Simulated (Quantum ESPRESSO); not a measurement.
The N K edge of atom 2 in WN2 (R-3m), with 3 N at 1.70 Å (pyramidal, site symmetry 3m), was computed in 2 ways: excited-electron core hole (neutral cell) and no core hole. Program and functional: Quantum ESPRESSO XSpectra, PBE, without spin-orbit coupling, Lorentzian half width 0.3 eV up to 4 eV, rising linearly to 2.5 eV at 25 eV; cells of 3 and 12 atoms (the run without a hole in the smaller).

Each run is counted from its own lowest empty level or Fermi level and scaled to a mean of 1 over its first 20 eV.

| E (eV) | run 1 | run 2 |
| --- | --- | --- |
| -2.0 | 0.10 | 0.08 |
| -1.4 | 0.15 | 0.11 |
| -0.8 | 0.28 | 0.19 |
| -0.2 | 0.82 | 0.55 |
| 0.4 | 2.19 | 1.56 |
| 1.0 | 2.44 | 1.77 |
| 1.6 | 2.61 | 1.70 |
| 2.2 | 3.86 | 1.59 |
| 2.8 | 3.84 | 1.95 |
| 3.4 | 1.92 | 2.42 |
| 4.0 | 2.22 | 2.54 |
| 4.6 | 1.87 | 2.41 |
| 5.2 | 1.24 | 2.50 |
| 5.8 | 1.08 | 2.51 |
| 6.4 | 0.67 | 1.66 |
| 7.0 | 0.47 | 0.93 |
| 7.6 | 0.42 | 0.68 |
| 8.2 | 0.40 | 0.59 |
| 8.8 | 0.37 | 0.51 |
| 9.4 | 0.34 | 0.44 |
| 10.0 | 0.32 | 0.39 |
| 10.6 | 0.32 | 0.37 |
| 11.2 | 0.34 | 0.38 |
| 11.8 | 0.38 | 0.41 |
| 12.4 | 0.44 | 0.46 |
| 13.0 | 0.49 | 0.51 |
| 13.6 | 0.50 | 0.52 |
| 14.2 | 0.48 | 0.50 |
| 14.8 | 0.45 | 0.46 |
| 15.4 | 0.42 | 0.42 |
| 16.0 | 0.41 | 0.40 |
| 16.6 | 0.41 | 0.39 |
| 17.2 | 0.42 | 0.39 |
| 17.8 | 0.42 | 0.40 |
| 18.4 | 0.43 | 0.41 |
| 19.0 | 0.44 | 0.42 |
| 19.6 | 0.44 | 0.42 |
| 20.2 | 0.43 | 0.41 |
| 20.8 | 0.42 | 0.40 |
| 21.4 | 0.41 | 0.39 |
| 22.0 | 0.41 | 0.38 |
| 22.6 | 0.40 | 0.38 |
| 23.2 | 0.40 | 0.37 |
| 23.8 | 0.39 | 0.37 |
| 24.4 | 0.39 | 0.36 |
| 25.0 | 0.39 | 0.36 |
| 25.6 | 0.39 | 0.35 |
| 26.2 | 0.39 | 0.36 |
| 26.8 | 0.40 | 0.36 |
| 27.4 | 0.41 | 0.37 |
| 28.0 | 0.42 | 0.37 |
| 28.6 | 0.43 | 0.38 |
| 29.2 | 0.44 | 0.39 |
| 29.8 | 0.45 | 0.39 |
| 30.4 | 0.45 | 0.40 |
| 31.0 | 0.44 | 0.39 |
| 31.6 | 0.44 | 0.39 |

**Question.** Which run is which?

Run 1: excited-electron core hole (neutral cell) (area from −2 to 6 eV 14.6, main maxima 0.8 eV (2.51), 2.4 eV (4.25), 4.2 eV (2.24) and 13.5 eV (0.50)). Run 2: no core hole (area from −2 to 6 eV 12.9, main maxima 0.8 eV (1.77), 3.6 eV (2.69), 4.2 eV (2.60), 5.1 eV (2.55) and 5.6 eV (2.55)). With each curve scaled to its own mean, the area from −2 to 6 eV with the hole is 14.6 against 12.9, and the centre of weight from −1 to 20 eV moves by -0.7 eV (first and strongest maxima below 20 eV: 0.8 eV (1.77), 3.6 eV (2.69), 4.2 eV (2.60) and 5.1 eV (2.55) without the hole, 0.8 eV (2.51), 2.4 eV (4.25) and 4.2 eV (2.24) with it); the shape changes all the same, by 54 % r.m.s.

Wall times in the study that this comes from, which may hold more runs than are used here (PBE, WN2, cutoff 50 Ry), on shared hosts:

| program | run | atoms | k-mesh | core hole | hardware | wall time |
| --- | --- | --- | --- | --- | --- | --- |
| Quantum ESPRESSO's pw.x | SCF | 3 | 11×11×11 | – | 4 MPI ranks of Intel Xeon Platinum 8488C (Sapphire Rapids) | 38 s |
| Quantum ESPRESSO's xspectra.x | a stored spectrum broadened anew | 3 | 12×12×12 | – | 1 thread of Intel Xeon Platinum 8488C (Sapphire Rapids) | 34 s |
| Quantum ESPRESSO's pw.x | SCF | 12 | 6×6×6 | XCH | 4 MPI ranks of Intel Xeon Platinum 8488C (Sapphire Rapids) | 2.2 min |
| Quantum ESPRESSO's xspectra.x | a stored spectrum broadened anew | 12 | 7×7×7 | XCH | 1 thread of Intel Xeon Platinum 8488C (Sapphire Rapids) | 10 s |

Each time is that of one step. Some steps read the files of earlier runs, which need not all be listed here.

[Hosts, paths, dates, database ids (printed as entryN), source tags and the programs' standing remarks are cut or masked in the printed files.]

[Lists of maxima count a maximum above −3 eV only where it reaches 4 % of the highest in the window and stands out from its surroundings by 2 % of it (1.5 % where it reaches 55 %); shoulders and weaker maxima are passed over, and of the rest the first, up to two pre-edge ones and the few strongest are named.]

[This study's Quantum ESPRESSO runs used version 7.5.]
